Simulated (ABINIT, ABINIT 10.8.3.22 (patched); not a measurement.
## Completion of the band sum in GW: NaF (Villiaumite)

Can a closure trick stand in for empty bands in GW on NaF (Villiaumite)?

Calculated with ABINIT 10.8.3.22 (patched build); PBEsol and many-body steps on it, plane waves.

**1. The starting structure**

Symmetry: Fm-3m, No. 225, cubic system. The conventional cell has a = 4.640 Å, b = 4.640 Å, c = 4.640 Å, α = 90.00°, β = 90.00°, γ = 90.00°. Nearest to Na lie 6 F at 2.32 Å. Nearest to F lie 6 Na at 2.32 Å. Farther neighbours and most contacts between anions are not listed.

The cell and positions come from the Crystallography Open Database and are kept as given unless a step says otherwise.

**2. Empty states on the mesh, 4×4×4 mesh, 46 bands**

This step: ABINIT 10.8.3.22 (patched build); DFT, PBEsol, plane waves, norm-conserving pseudopotentials.

The sums over transitions need many empty states on a uniform mesh; this step solves for them.

File run.abi:

```
acell 3*1.0 Angstrom
rprim 
  -0.000000000000 2.320000000000 2.320000000000
  2.320000000000 -0.000000000000 2.320000000000
  2.320000000000 2.320000000000 -0.000000000000
ntypat 2
znucl 11 9
natom 2
typat 1 2
xred 
  0.000000000000 0.000000000000 0.000000000000
  0.500000000000 0.500000000000 0.500000000000
pp_dirpath "pseudos"
pseudos "Na.upf, F.upf"
ecut 38
ngkpt 4 4 4
nshiftk 1
shiftk 0 0 0
kptopt 1
chksymbreak 0
iscf -2
irdden 1
istwfk *1
nband 46
nbdbuf 4
tolwfr 1e-09
nstep 60
prtvol 0
indata_prefix "in"
outdata_prefix "out"
tmpdata_prefix "tmp"
```

On the command line:

```sh
> abinit run.abi > log
```

Numbers of over 12 decimals in the logs are rounded to 6 here.

Output:

```text
.Version 10.8.3.22 of ABINIT. v10.8.2 released Aug 2026.

 Symmetries : space group Fm -3 m (#225); Bravais cF (face-center cubic)
[... echo of the input left out ...]
== DATASET  1 ==================================================================
-   mpi_nproc: 1, omp_nthreads: -1 (-1 if OMP is not activated)

--- !DatasetInfo
iteration_state: {dtset: 1, }
dimensions: {natom: 2, nkpt: 8, mband: 46, nsppol: 1, nspinor: 1, nspden: 1, mpw: 1917, }
cutoff_energies: {ecut:  38.0, pawecutdg:  -1.0, }
[...]
1.71396    1.75774    1.86203    1.86203    1.88699    1.88699    1.88699    2.19636
   2.19636    2.32142    2.32142    2.32142    2.41339    2.41339    2.41339    2.59027
   2.59027    2.59027    2.63287    2.63287    2.63287    2.68013
 prteigrs : prtvol=0 or 1, do not print more k-points.

== END DATASET(S) ==============================================================
================================================================================

 -outvars: echo values of variables after computation  --------
            nband          46
             nkpt           8
          spgroup         225
 [... the other variables as echoed above ...]

 Calculation completed.
```

The job ended after 9.5 s (1 MPI rank of Arm Neoverse V2, shared host; peak memory 0.07 GiB).

Numbers from this step:

| Item | Value |
| --- | --- |
| gap | 6.181 eV |
| k of the valence top | 0, 0, 0 |
| k of the conduction bottom | 0, 0, 0 |
| least direct gap | 6.181 eV |
| k points computed | 8 |
| lowest point of the top converged band, above the valence top | 67.0480 eV |

On this mesh the gap is 6.181 eV.

The density comes from a self-consistent run that is not shown.

**3. Screening, 4×4×4 mesh, 42 bands, screening to 152.4 eV**

The RPA dielectric matrix is built and inverted for each q.

This step: RPA screening on PBEsol, plane waves, norm-conserving pseudopotentials.

run.abi: that of step 2 with these lines changed.

```diff
@@ -20,10 +20,11 @@
 chksymbreak 0
-iscf -2
-irdden 1
 istwfk *1
-nband 46
-nbdbuf 4
-tolwfr 1e-09
-nstep 60
-prtvol 0
+occopt 1
+irdwfk 1
+optdriver 3
+nband 42
+ecuteps 5.6
+inclvkb 2
+awtr 1
+symchi 1
 indata_prefix "in"
```

On the command line:

```sh
> abinit run.abi > log
```

Output:

```text
.Version 10.8.3.22 of ABINIT. v10.8.2 released Aug 2026.

 Symmetries : space group Fm -3 m (#225); Bravais cF (face-center cubic)
[... echo of the input left out ...]
== DATASET  1 ==================================================================
-   mpi_nproc: 1, omp_nthreads: -1 (-1 if OMP is not activated)

--- !DatasetInfo
iteration_state: {dtset: 1, }
dimensions: {natom: 2, nkpt: 8, mband: 42, nsppol: 1, nspinor: 1, nspden: 1, mpw: 1917, }
cutoff_energies: {ecut:  38.0, pawecutdg:  -1.0, }
electrons: {nelect:   1.60000000E+01, charge:   0.00000000E+00, occopt:   1.00000000E+00, tsmear:   1.00000000E-02, }

 SCREENING: Calculation of the susceptibility and dielectric matrices

 Based on a program developped by R.W. Godby, V. Olevano, G. Onida, and L. Reining.
 Incorporated in ABINIT by V. Olevano, G.-M. Rignanese, and M. Torrent.
.Using double precision arithmetic ; gwpc =  8

[... cell and pseudopotentials left out ...]
--------------------------------------------------------------------------------

 ==== K-mesh for the wavefunctions ====
 Number of points in the irreducible wedge :     8
[... list of points left out ...]
 Together with 48 symmetry operations and time-reversal symmetry
 yields    64 points in the full Brillouin Zone.

 ==== Q-mesh for the screening function ====
 Number of points in the irreducible wedge :     8
[... list of points left out ...]
 Together with 48 symmetry operations and time-reversal symmetry
 yields    64 points in the full Brillouin Zone.

 setmesh: FFT mesh size selected  =    24x   24x   24
          total number of points  =        13824

 vcoul_init : cutoff-mode = AUXILIARY_FUNCTION
 q-points for optical limit:   1
     1)      0.000010    0.000020    0.000030

- screening: taking advantage of time-reversal symmetry
- Maximum band index for partially occupied states nbvw = 8
- Remaining bands to be divided among processors   nbcw = 34
- Number of bands treated by each node ~34

 Number of electrons calculated from density =   16.0000; Expected =   16.0000
 average of density, n =  0.094936
 r_s =    1.3599
 omega_plasma =   29.7215 [eV]

 calculating chi0 at frequencies [eV] :
  1    0.000000E+00    0.000000E+00
  2    0.000000E+00    2.972147E+01

--------------------------------------------------------------------------------
  q-point number  1        q = ( 0.000000, 0.000000, 0.000000) [r.l.u.]
--------------------------------------------------------------------------------
[... chi0 elements left out ...]
 For q-point:  0.000010 0.000020 0.000030
  dielectric constant =   1.8196
  dielectric constant without local fields =   1.9093

  Average fulfillment of the sum rule on Im[epsilon] for q-point    1 :     37.96  [%]
[... wings left out ...]
  q-point number  2        q = ( 0.250000, 0.000000, 0.000000) [r.l.u.]
--------------------------------------------------------------------------------
[... chi0 elements left out ...]
  Average fulfillment of the sum rule on Im[epsilon] for q-point    2 :     54.23  [%]

 [... 6 further q-points ...]
```

Wall time 9.5 s (1 MPI rank); peak memory 0.15 GiB.

Numbers from this step:

* ε∞ with local fields, on this mesh, along the program's q direction: 1.820
* the same without local fields: 1.909
* plasma frequency: 29.72 eV
* plane waves in the screening matrix: 113

Local fields lower ε∞ by 5 %. On a Γ-centred mesh this coarse the value itself is usually too large, while a short band sum pulls it down.

**4. 42 bands**

The self-energy is evaluated for the states that the input lists, and the levels follow from it, in one-shot runs by the linearised quasiparticle equation.

This step: G0W0 on PBEsol, plane waves, norm-conserving pseudopotentials.

run.abi: that of step 3 with these lines changed.

```diff
@@ -23,8 +23,15 @@
 irdwfk 1
-optdriver 3
+optdriver 4
 nband 42
+gwcalctyp 0
+ecutsigx 38
+symsigma 1
+nkptgw 1
+kptgw 
+  0.0000000000 0.0000000000 0.0000000000
+bdgw 
+  6 12
 ecuteps 5.6
-inclvkb 2
-awtr 1
-symchi 1
+irdscr 1
+ppmodel 1
 indata_prefix "in"
```

On the command line:

```sh
> abinit run.abi > log
```

Output:

```text
.Version 10.8.3.22 of ABINIT. v10.8.2 released Aug 2026.

 Symmetries : space group Fm -3 m (#225); Bravais cF (face-center cubic)
[... echo of the input left out ...]
== DATASET  1 ==================================================================
-   mpi_nproc: 1, omp_nthreads: -1 (-1 if OMP is not activated)

--- !DatasetInfo
iteration_state: {dtset: 1, }
dimensions: {natom: 2, nkpt: 8, mband: 42, nsppol: 1, nspinor: 1, nspden: 1, mpw: 1917, }
cutoff_energies: {ecut:  38.0, pawecutdg:  -1.0, }
electrons: {nelect:   1.60000000E+01, charge:   0.00000000E+00, occopt:   1.00000000E+00, tsmear:   1.00000000E-02, }

 SIGMA: Calculation of the GW corrections

 Based on a program developped by R.W. Godby, V. Olevano, G. Onida, and L. Reining.
 Incorporated in ABINIT by V. Olevano, G.-M. Rignanese, and M. Torrent.
.Using double precision arithmetic ; gwpc =  8

[... cell and pseudopotentials left out ...]
--------------------------------------------------------------------------------

 ==== K-mesh for the wavefunctions ====
 Number of points in the irreducible wedge :     8
[... list of points left out ...]
 Together with 48 symmetry operations and time-reversal symmetry
 yields    64 points in the full Brillouin Zone.

 ==== Q-mesh for screening function ====
 Number of points in the irreducible wedge :     8
[... list of points left out ...]
 Together with 48 symmetry operations and time-reversal symmetry
 yields    64 points in the full Brillouin Zone.

 vcoul_init : cutoff-mode = AUXILIARY_FUNCTION
 q-points for optical limit:   1
     1)      0.000010    0.000020    0.000030
 setmesh: FFT mesh size selected  =    36x   36x   36
          total number of points  =        46656

 Number of electrons calculated from density =   16.0000; Expected =   16.0000
 average of density, n =  0.094936
 r_s =    1.3599
 omega_plasma =   29.7215 [eV]

 === KS Band Gaps ===
  >>>> For spin  1
   Minimum direct gap =   6.1803 [eV], located at k-point      :   0.0000  0.0000  0.0000
   Fundamental gap    =   6.1803 [eV], Top of valence bands at :   0.0000  0.0000  0.0000
                                       Bottom of conduction at :   0.0000  0.0000  0.0000
 SIGMA fundamental parameters:
 PLASMON POLE MODEL  1
 number of plane-waves for SigmaX                 1917
 number of plane-waves for SigmaC and W            113
 number of plane-waves for wavefunctions          1917
 number of bands                                    42
 number of independent spin polarizations            1
 number of spinorial components                      1
 number of k-points in IBZ                           8
 number of q-points in IBZ                           8
 number of symmetry operations                      48
 number of k-points in BZ                           64
 number of q-points in BZ                           64
 number of frequencies for dSigma/dE                 9
 frequency step for dSigma/dE [eV]                0.25
 number of omega for Sigma on real axis              0
 max omega for Sigma on real axis  [eV]           0.00
 zcut for avoiding poles [eV]                     0.10

 EPSILON^-1 parameters (SCR file):
 dimension of the eps^-1 matrix on file            113
 dimension of the eps^-1 matrix used               113
 number of plane-waves for wavefunctions          1917
 number of bands                                    42
 number of q-points in IBZ                           8
 number of frequencies                               2
 number of real frequencies                          1
 number of imag frequencies                          1

 matrix elements of self-energy operator (all in [eV])

 Perturbative Calculation

--- !SelfEnergy_ee
iteration_state: {dtset: 1, }
kpoint     : [   0.000,    0.000,    0.000, ]
spin       : 1
KS_gap     :    6.180
QP_gap     :   10.439
Delta_QP_KS:    4.259
data: !SigmaeeData |
     Band     E0 <VxcDFT>   SigX SigC(E0)      Z dSigC/dE  Sig(E)    E-E0       E
        6  -1.485 -22.214 -30.057   4.710   0.823  -0.216 -24.791  -2.577  -4.062
        7  -1.485 -22.214 -30.057   4.710   0.823  -0.216 -24.791  -2.577  -4.062
        8  -1.485 -22.214 -30.057   4.710   0.823  -0.216 -24.791  -2.577  -4.062
        9   4.696  -9.609  -5.258  -2.491   0.904  -0.106  -7.927   1.682   6.377
       10  17.416  -7.362  -2.141  -2.970   0.908  -0.101  -5.318   2.044  19.460
       11  17.416  -7.362  -2.141  -2.970   0.908  -0.101  -5.318   2.044  19.460
       12  17.416  -7.362  -2.141  -2.970   0.908  -0.101  -5.318   2.044  19.460

== END DATASET(S) ==============================================================
================================================================================

 -outvars: echo values of variables after computation  --------
           etotal      0.0000000000E+00
            nband          42
             nkpt           8
          spgroup         225
 [... the other variables as echoed above ...]

 Calculation completed.
```

Elapsed: 3.1 s, on 1 MPI rank; peak memory 0.16 GiB.

Numbers from this step:

```
G0W0 gap on the points computed              : 10.44 eV
starting gap on the mesh                     : 6.181 eV
k of the valence top                         : 0, 0, 0
k of the conduction bottom                   : 0, 0, 0
Z at the valence top                         : 0.823
Z at the conduction bottom                   : 0.904
least direct G0W0 gap on the computed points : 10.44 eV
```

The gap on the mesh goes from 6.18 eV to 10.44 eV, a correction of +4.26 eV.

**5. Screening, 4×4×4 mesh, 16 bands, screening to 152.4 eV**

This step: RPA screening on PBEsol, plane waves, norm-conserving pseudopotentials.

run.abi: that of step 4 with these lines changed.

```diff
@@ -23,15 +23,8 @@
 irdwfk 1
-optdriver 4
-nband 42
-gwcalctyp 0
-ecutsigx 38
-symsigma 1
-nkptgw 1
-kptgw 
-  0.0000000000 0.0000000000 0.0000000000
-bdgw 
-  6 12
+optdriver 3
+nband 16
 ecuteps 5.6
-irdscr 1
-ppmodel 1
+inclvkb 2
+awtr 1
+symchi 1
 indata_prefix "in"
```

On the command line:

```sh
> abinit run.abi > log
```

Output:

```text
.Version 10.8.3.22 of ABINIT. v10.8.2 released Aug 2026.

 Symmetries : space group Fm -3 m (#225); Bravais cF (face-center cubic)
[... echo of the input left out ...]
== DATASET  1 ==================================================================
-   mpi_nproc: 1, omp_nthreads: -1 (-1 if OMP is not activated)

--- !DatasetInfo
iteration_state: {dtset: 1, }
dimensions: {natom: 2, nkpt: 8, mband: 16, nsppol: 1, nspinor: 1, nspden: 1, mpw: 1917, }
cutoff_energies: {ecut:  38.0, pawecutdg:  -1.0, }
electrons: {nelect:   1.60000000E+01, charge:   0.00000000E+00, occopt:   1.00000000E+00, tsmear:   1.00000000E-02, }

 SCREENING: Calculation of the susceptibility and dielectric matrices

 Based on a program developped by R.W. Godby, V. Olevano, G. Onida, and L. Reining.
 Incorporated in ABINIT by V. Olevano, G.-M. Rignanese, and M. Torrent.
.Using double precision arithmetic ; gwpc =  8

[... cell and pseudopotentials left out ...]
--------------------------------------------------------------------------------

 ==== K-mesh for the wavefunctions ====
 Number of points in the irreducible wedge :     8
[... list of points left out ...]
 Together with 48 symmetry operations and time-reversal symmetry
 yields    64 points in the full Brillouin Zone.

 ==== Q-mesh for the screening function ====
 Number of points in the irreducible wedge :     8
[... list of points left out ...]
 Together with 48 symmetry operations and time-reversal symmetry
 yields    64 points in the full Brillouin Zone.

 setmesh: FFT mesh size selected  =    24x   24x   24
          total number of points  =        13824

 vcoul_init : cutoff-mode = AUXILIARY_FUNCTION
 q-points for optical limit:   1
     1)      0.000010    0.000020    0.000030

- screening: taking advantage of time-reversal symmetry
- Maximum band index for partially occupied states nbvw = 8
- Remaining bands to be divided among processors   nbcw = 8
- Number of bands treated by each node ~8

 Number of electrons calculated from density =   16.0000; Expected =   16.0000
 average of density, n =  0.094936
 r_s =    1.3599
 omega_plasma =   29.7215 [eV]

 calculating chi0 at frequencies [eV] :
  1    0.000000E+00    0.000000E+00
  2    0.000000E+00    2.972147E+01

--------------------------------------------------------------------------------
  q-point number  1        q = ( 0.000000, 0.000000, 0.000000) [r.l.u.]
--------------------------------------------------------------------------------
[... chi0 elements left out ...]
 For q-point:  0.000010 0.000020 0.000030
  dielectric constant =   1.7405
  dielectric constant without local fields =   1.7902

  Average fulfillment of the sum rule on Im[epsilon] for q-point    1 :      8.87  [%]
[... wings left out ...]
  q-point number  2        q = ( 0.250000, 0.000000, 0.000000) [r.l.u.]
--------------------------------------------------------------------------------
[... chi0 elements left out ...]
  Average fulfillment of the sum rule on Im[epsilon] for q-point    2 :     22.20  [%]

 [... 6 further q-points ...]
```

Wall time 3.3 s (1 MPI rank); peak memory 0.12 GiB.

This step gave:

| Property | Result |
| --- | --- |
| ε∞ with local fields, on this mesh, along the program's q direction | 1.740 |
| the same without local fields | 1.790 |
| plasma frequency | 29.72 eV |
| plane waves in the screening matrix | 113 |

(Continued in part 2 of 2.)

[Paths, hosts, dates, memory and timing lines, banners, echoed tables and standing remarks are left out of the program output.]

[Logs are printed without paths, hosts, clocks, repeated set-up lines and the standing remarks that a program may print on its own settings, such as how far it seeks lower states.]

[Runs of the session that timed out or met a known fault of the program may be left out.]

[Hosts, paths, dates, database ids (printed as entryN), source tags and the programs' standing remarks are cut or masked in the printed files.]

[G0W0 gaps are taken among the corrected bands and points alone; a level outside them can change the order at an edge.]

[Where the unnamed code stands beside ABINIT at settings called matched, ABINIT's density can come from a denser mesh and the files from another edition; pairs whose starting gaps differed by over 0.03 eV were left out, so agreement reads better than it is.]
